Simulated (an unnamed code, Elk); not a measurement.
## Second-order optical response of WSO (model structure)

Aim: the second-order susceptibility of WSO (model structure), which has no centre of inversion. The cell was made here by substitution or stacking, whether or not such a phase is known. The cell is first relaxed with the unnamed code.

Method: DFT, PBE, all-electron APW+lo, Dirac cores, scalar-relativistic bands, independent-particle optical response without local fields, in Elk 11.2.3 (patched build).

## Step 1: Set-up

The cell holds 3 atoms: 1 W, 1 S and 1 O. Cell: a = 2.860 Å, b = 2.860 Å, c = 29.470 Å, α = 90.0°, β = 90.0°, γ = 60.0°. The S of the upper face replaced by O in a single layer of WS2. Vacuum lies along c. The height across the vacuum is the one that the program set for its solve, not the one typed.

## Step 2: Relaxation

The structure was built or cut out here, so it is relaxed before any spectrum is computed.

This step: DFT, PBE, plane-wave PAW, default files, scalar-relativistic, relaxation (unnamed code).

Input file input.yaml:

```yaml
crystal:
  lattice:
    - [2.8600274251, 0.0, 0.0]
    - [1.4300137125, 2.4768564056, 0.0]
    - [0.0, 0.0, 19.130357]
  atoms:
    - { symbol: W, position: [0.3333333333, 0.3333333333, 0.49911008] }
    - { symbol: S, position: [0.0, 0.0, 0.4259033] }
    - { symbol: O, position: [0.0, 0.0, 0.5740967] }
  periodic: [true, true, false]
kpoints:
  mp_grid: { grid: [9, 9, 1] }
scf:
  occupations: { method: fermi_dirac, width: 0.05 }
hamiltonian:
  xc: pbe
output:
  forces: true
  stress: true
relax:
  f_tol: 0.02
  max_steps: 50
  cell: {}
```

Launch:

```bash
$ dft run input.yaml --threads 4 --pin off --max-ram 8192MiB --backend cpu --events-out ev --progress --plain --runs-dir out
```

Numbers of over 12 decimals in the logs are rounded to 6 here.

The program printed:

```text
[...]
cell:  # Å, volume = 230.5266 Å³
    - [3.005420, 3.0334987757395523e-11, 0]
    - [1.502710, 2.602770, 0]
    - [0, 0, 29.469985]
  atoms:
    - { symbol: W, position: [0.333333, 0.333333, 0.329690] }
    - { symbol: S, position: [-3.383335828935309e-17, 1.130782710290298e-17, 0.274208] }
    - { symbol: O, position: [-3.5367278210142675e-17, 1.1307827102902972e-17, 0.369246] }
[key lines of the parts left out:]
SCF converged after 7 iterations
Free energy (F): -11855.677233 eV
Fermi energy:    -4.855362 eV
P = ½ c Tr σ = -0.0108 N/m
```

Run time: 10 s. Hardware: 4 threads of Arm Neoverse V2, shared host; peak memory 0.47 GiB.

With the open boundary the program solves in a cell lengthened to 29.5 Å along the normal; volumes below are of that cell.

Step by step:

| step | energy less that of the first step (eV) | largest force component (eV/Å) | volume (Å³) |
| --- | --- | --- | --- |
| 1 | 0.0000 | 12.3849 | 208.76 |
| 2 | -1.8044 | 1.5551 | 229.69 |
| 3 | -1.8596 | 0.0270 | 229.82 |
| 4 | -1.8596 | 0.0009 | 229.98 |
| 5* | -1.8744 | 0.0032 | 229.98 |
| 6 | -1.8744 | 0.0125 | 230.41 |
| 7 | -1.8744 | 0.0068 | 230.53 |
| 8* | -1.8746 | 0.0068 | 230.53 |

Relaxation steps marked * repeat the geometry before them on a plane-wave basis chosen anew for their cell, so energy and pressure can jump there.

Forces are held to the 6 operations that the run works with; a distortion that breaks them can't arise in this run.

| cell as run | before | after | change |
| --- | --- | --- | --- |
| a (Å) | 2.860 | 3.005 | +5.1 % |
| b (Å) | 2.860 | 3.005 | +5.1 % |

The atoms that moved most (Å, along periodic axes as changes of fractional coordinates times the final cell, across vacuum about the mean position):

| atom | dx | dy | dz | length |
| --- | --- | --- | --- | --- |
| W1 | 0.000 | 0.000 | 0.168 | 0.168 |
| O3 | 0.000 | 0.000 | -0.101 | 0.101 |
| S2 | 0.000 | 0.000 | -0.067 | 0.067 |

The relaxed structure:

```xyz
3
Lattice="3.0054 0.0000 0.0000 1.5027 2.6028 0.0000 0.0000 0.0000 29.4700" Properties=species:S:1:pos:R:3
W     1.5027    0.8676    9.7160
S     0.0000    0.0000    8.0809
O     0.0000    0.0000   10.8817
```

The relaxation ends with a largest force component of 0.0068 eV/Å.

## Step 3: Ground state

First the ground state: is it a metal or has it a gap?

This step: DFT, PBE, all-electron APW+lo, Dirac cores, scalar-relativistic bands, ground state (Elk 11.2.3 (patched build)).

The cell differs from the one that the last finished run ended in (c 29.470 → 19.130 Å).

Input file elk.in:

```
tasks
  0
  120

xctype
  20

nempty
  30

lorbcnd
  .true.

rgkmax
  7.0

swidth
  0.0018375

maxscl
  100

epsengy
  1e-05

sppath
  './'

avec
  5.679421508912 0.000000000000 0.000000000000
  2.839710754456 4.918523305518 0.000000000000
  0.000000000000 0.000000000000 36.151135396317

atoms
  3
  'W.in'
  1
  0.333333333333 0.333333333333 0.512267412200   0.000 0.000 0.000
  'S.in'
  1
  1.000000000000 0.000000000000 0.426797717400   0.000 0.000 0.000
  'O.in'
  1
  1.000000000000 0.000000000000 0.573202282600   0.000 0.000 0.000

ngridk
  21 21 1
```

Launch:

```bash
$ OMP_NUM_THREADS=4 elk
```

The program printed:

```text
┌─────────────────────────┐
│ Elk code version 11.2.3 │
└─────────────────────────┘

All units are atomic (Hartree, Bohr, etc.)

┌─────────────────────────────────────────────────┐
│ Ground-state run starting from atomic densities │
└─────────────────────────────────────────────────┘

Lattice vectors :
   5.679421509       0.000000000       0.000000000
   2.839710754       4.918523306       0.000000000
   0.000000000       0.000000000       36.15113540

Reciprocal lattice vectors :
   1.106307270     -0.6387268004       0.000000000
[...]
atom 1                    :    14.49959772     (  0.1040217033E-03)
  species : 3 (O)
   atom 1                    :    6.886812552     (  0.5146013171E-08)
 total in muffin-tins        :    92.70318989
 total calculated charge     :    97.99736021
 total charge                :    98.00000000
 error                       :   0.2639792550E-02

┌──────────────────────────────┐
│ Self-consistent loop stopped │
└──────────────────────────────┘

Warning : core states of species 2 leak from the muffin-tin :   0.1040217033E-03

Warning : the occupied levels lie far from the species files' linearisation energy :   0.3616062849

Wrote STATE.OUT
[key lines of the parts left out:]
total energy                :     -16640.634477571
```

This step gave:

| Quantity | Value |
| --- | --- |
| total energy | -16641 Ha |
| Fermi energy | -0.6915 eV |
| DOS at the Fermi level | 1.50e-7 states/eV/cell |
| gap on the k-mesh | 1.547 eV |
| direct gap on the mesh | 2.335 eV |

There is a gap, 1.55 eV on this mesh (points off the mesh can give less).

## Step 4: Independent particles

With the density converged, the vertical transitions are summed over the zone.

This step: DFT, PBE, all-electron APW+lo, Dirac cores, scalar-relativistic bands, independent-particle optical response without local fields (Elk 11.2.3 (patched build)).

Edit elk.in of step 3 so:

```diff
@@ -1,4 +1,7 @@
 tasks
-  0
-  120
+  121
+
+optcomp
+  1 1
+  3 3
 
@@ -17,9 +20,7 @@
 swidth
-  0.0018375
+  0.0073499
 
-maxscl
-  100
-
-epsengy
-  1e-05
+wplot
+  400 100 0
+  0.0 0.55124
```

Launch:

```bash
$ OMP_NUM_THREADS=4 elk
```

The program printed:

```text
┌─────────────────────────────────┐
│ Elk code version 11.2.3 started │
└─────────────────────────────────┘

Info(readinput): the functional depends on the density's gradient
 muffin-tin radial points multiplied by    2.00000
 (not where nrmtscf is given)

┌────────────────────┐
│ Current task : 121 │
└────────────────────┘
Info(checkmt): changed muffin-tin radius of species 1 (W) from   2.8000 to   2.3125
Info(checkmt): changed muffin-tin radius of species 2 (S) from   2.2000 to   2.1429
Info(checkmt): changed muffin-tin radius of species 3 (O) from   1.8000 to   1.5262

Info(findsymcrys): atomic basis shift (lattice) :
  0.6666666667      0.6666666667      0.4877325878
See GEOMETRY.OUT for new atomic positions

Info(dielectric):
 dielectric tensor written to EPSILON_ij.OUT
 optical conductivity written to SIGMA_ij.OUT
 for components
  i = 1, j = 1
  i = 3, j = 3

┌──────────────────┐
│ Elk code stopped │
└──────────────────┘
```

Read-outs, printed or worked out from the files:

| Item | Value |
| --- | --- |
| static polarisability along x | 5.425 Å |
| strongest absorbance peak | 4.986 eV |
| peak absorbance | 19.94 % |

Values under the direct gap are tails of Lorentzian lines. Table of absorbance of the free sheet, E ∥ x by photon energy; read off at these points:

| photon energy (eV) | absorbance of the free sheet, E ∥ x (%) |
| --- | --- |
| 0.00 | 0 |
| 0.50 | 0.0244 |
| 1.00 | 0.116 |
| 1.50 | 0.368 |
| 2.00 | 1.37 |
| 2.50 | 7.61 |
| 3.00 | 11.5 |
| 3.30 | 12.6 |
| 3.50 | 11.6 |
| 4.00 | 10.4 |
| 4.50 | 13.5 |
| 5.00 | 19.9 |
| 5.50 | 14.9 |
| 6.00 | 14.7 |
| 6.50 | 12.3 |
| 7.00 | 11.3 |
| 7.50 | 12.9 |
| 8.00 | 12.5 |
| 8.50 | 14.4 |
| 9.00 | 12.9 |
| 9.50 | 10.0 |
| 10.00 | 9.63 |
| 10.50 | 9.58 |
| 11.00 | 8.35 |
| 11.50 | 9.33 |
| 12.00 | 9.35 |
| 12.50 | 9.19 |
| 13.00 | 5.83 |
| 13.50 | 6.03 |
| 14.00 | 6.88 |
| 14.50 | 6.01 |

The most distinct maxima of the absorbance of the free sheet, E ∥ x lie at 3.30, 4.99 and 8.55 eV, the highest at 4.99 eV. 

## Step 5: Second-harmonic generation

χ(2) couples two photons to one and vanishes in a crystal with a centre of inversion.

This step: DFT, PBE, all-electron APW+lo, Dirac cores, scalar-relativistic bands, independent-particle second-harmonic generation (Elk 11.2.3 (patched build)).

Edit elk.in of step 4 so:

```diff
@@ -1,7 +1,8 @@
 tasks
-  121
+  125
 
 optcomp
-  1 1
-  3 3
+  1 1 2
+  1 1 3
+  3 1 1
 
@@ -20,7 +21,7 @@
 swidth
-  0.0073499
+  0.0018375
 
 wplot
-  400 100 0
-  0.0 0.55124
+  240 100 0
+  0.0 0.2205
```

Launch:

```bash
$ OMP_NUM_THREADS=4 elk
```

The program printed:

```text
┌─────────────────────────────────┐
│ Elk code version 11.2.3 started │
└─────────────────────────────────┘

Info(readinput): the functional depends on the density's gradient
 muffin-tin radial points multiplied by    2.00000
 (not where nrmtscf is given)

Info(elk): several copies of Elk may be running in this path
(this could be intentional, or result from a previous crash,
 or arise from an incorrect MPI compilation)

┌────────────────────┐
│ Current task : 125 │
└────────────────────┘
Info(checkmt): changed muffin-tin radius of species 1 (W) from   2.8000 to   2.3125
[...]
0.6666666667      0.6666666667      0.4877325878
See GEOMETRY.OUT for new atomic positions

Info(nonlinopt):
 Following the convention in Phys. Rev. B 48, 11705 (1993) and
 Phys. Rev. B 53, 10751 (1996), the second-order response
 functions χ_II(-2ω;ω,ω), η_II(-2ω;ω,ω) and i/2ω σ_II(-2ω;ω,ω)
 were written to the files CHI_II_2WWW_abc.OUT,
 ETA_II_2WWW_abc.OUT and SIGMA_II_2WWW_abc.OUT, respectively

 The total second-order response function χ(-2ω;ω,ω) was
 written to the file CHI_2WWW_abc.OUT

 This was done for Cartesian components :
  a = 1, b = 1, c = 2
  a = 1, b = 1, c = 3
  a = 3, b = 1, c = 1

┌──────────────────┐
│ Elk code stopped │
└──────────────────┘
```

Hardware: 4 threads.

This step gave:

```
largest chi(2) component at low energy : 40.80 nm pm/V
largest chi(2) at a resonance          : 714.2 nm pm/V
```

Table of |χ(2)(−2ω;ω,ω)| by pump photon energy; values in nm pm/V:

| pump photon energy (eV) | xxy | xxz | zxx |
| --- | --- | --- | --- |
| 0.2 | 42.3 | 19.6 | 9.21 |
| 0.4 | 47.5 | 21.4 | 9.85 |
| 0.6 | 58.5 | 25.2 | 11.0 |
| 0.8 | 81.0 | 32.9 | 13.1 |
| 1.0 | 138 | 52.5 | 16.5 |
| 1.2 | 334 | 111 | 22.8 |
| 1.4 | 354 | 95.4 | 27.4 |
| 1.6 | 269 | 109 | 51.8 |
| 1.8 | 159 | 151 | 60.4 |
| 2.0 | 215 | 180 | 189 |
| 2.2 | 154 | 203 | 174 |
| 2.4 | 270 | 374 | 294 |
| 2.6 | 562 | 110 | 268 |
| 2.8 | 400 | 104 | 166 |
| 3.0 | 347 | 153 | 126 |
| 3.2 | 360 | 102 | 96.1 |
| 3.4 | 320 | 109 | 26.9 |
| 3.6 | 165 | 113 | 325 |
| 3.8 | 93.7 | 237 | 340 |
| 4.0 | 201 | 136 | 127 |
| 4.2 | 254 | 74.1 | 163 |
| 4.4 | 137 | 62.0 | 313 |
| 4.6 | 158 | 110 | 172 |
| 4.8 | 101 | 125 | 157 |
| 5.0 | 198 | 166 | 119 |
| 5.2 | 221 | 98.4 | 52.9 |
| 5.4 | 93.7 | 77.2 | 66.7 |
| 5.6 | 34.6 | 48.0 | 8.19 |
| 5.8 | 43.2 | 64.5 | 155 |

## Step 6: Results

```yaml
static_polarisability_along_x: 5.43 Å
strongest_absorbance_peak: 4.99 eV
peak_absorbance: 19.9 %
largest_chi_2_component_at_low_energy_second_harmonic_generation_xxy: 40.8 nm pm/V
```

**Reading.** The largest component at low energy is 40.8 nm pm/V; the highest resonance of the components run reaches 714 nm pm/V on the program's fine grid, a height that hangs on mesh and broadening. Excitons and phonon-assisted transitions are missing, and so are local fields; PBE gaps are as a rule too small, which pulls the onset down and the polarisability up. Spin-orbit coupling is left out although heavy atoms are present. The sum runs over mesh points, so small or evenly spaced maxima can still be ripples of the mesh. In the base run the cell is 19.1 Å high, and the in-plane polarisability is (ε − 1) times that height over 4π; a run in another cell uses its own height. These are independent-particle sums without local fields or excitons, and a gap that is too small makes χ(2) too large. The scripts print values over the cell's volume; the tables give them times the cell height, 1.91 nm. Far below the gap xxz and zxx should agree (Kleinman symmetry); they don't here, so these values are doubtful. Besides steps told in other documents, this task had 3 steps that ran out of time; those not told in a step above aren't shown.

[Machine, clock and banner lines and Python warnings are left out of the logs.]

[Logs are printed without paths, hosts, clocks, repeated set-up lines and the standing remarks that a program may print on its own settings, such as how far it seeks lower states.]

[Hosts, paths, dates, database ids (printed as entryN), source tags and the programs' standing remarks are cut or masked in the printed files.]
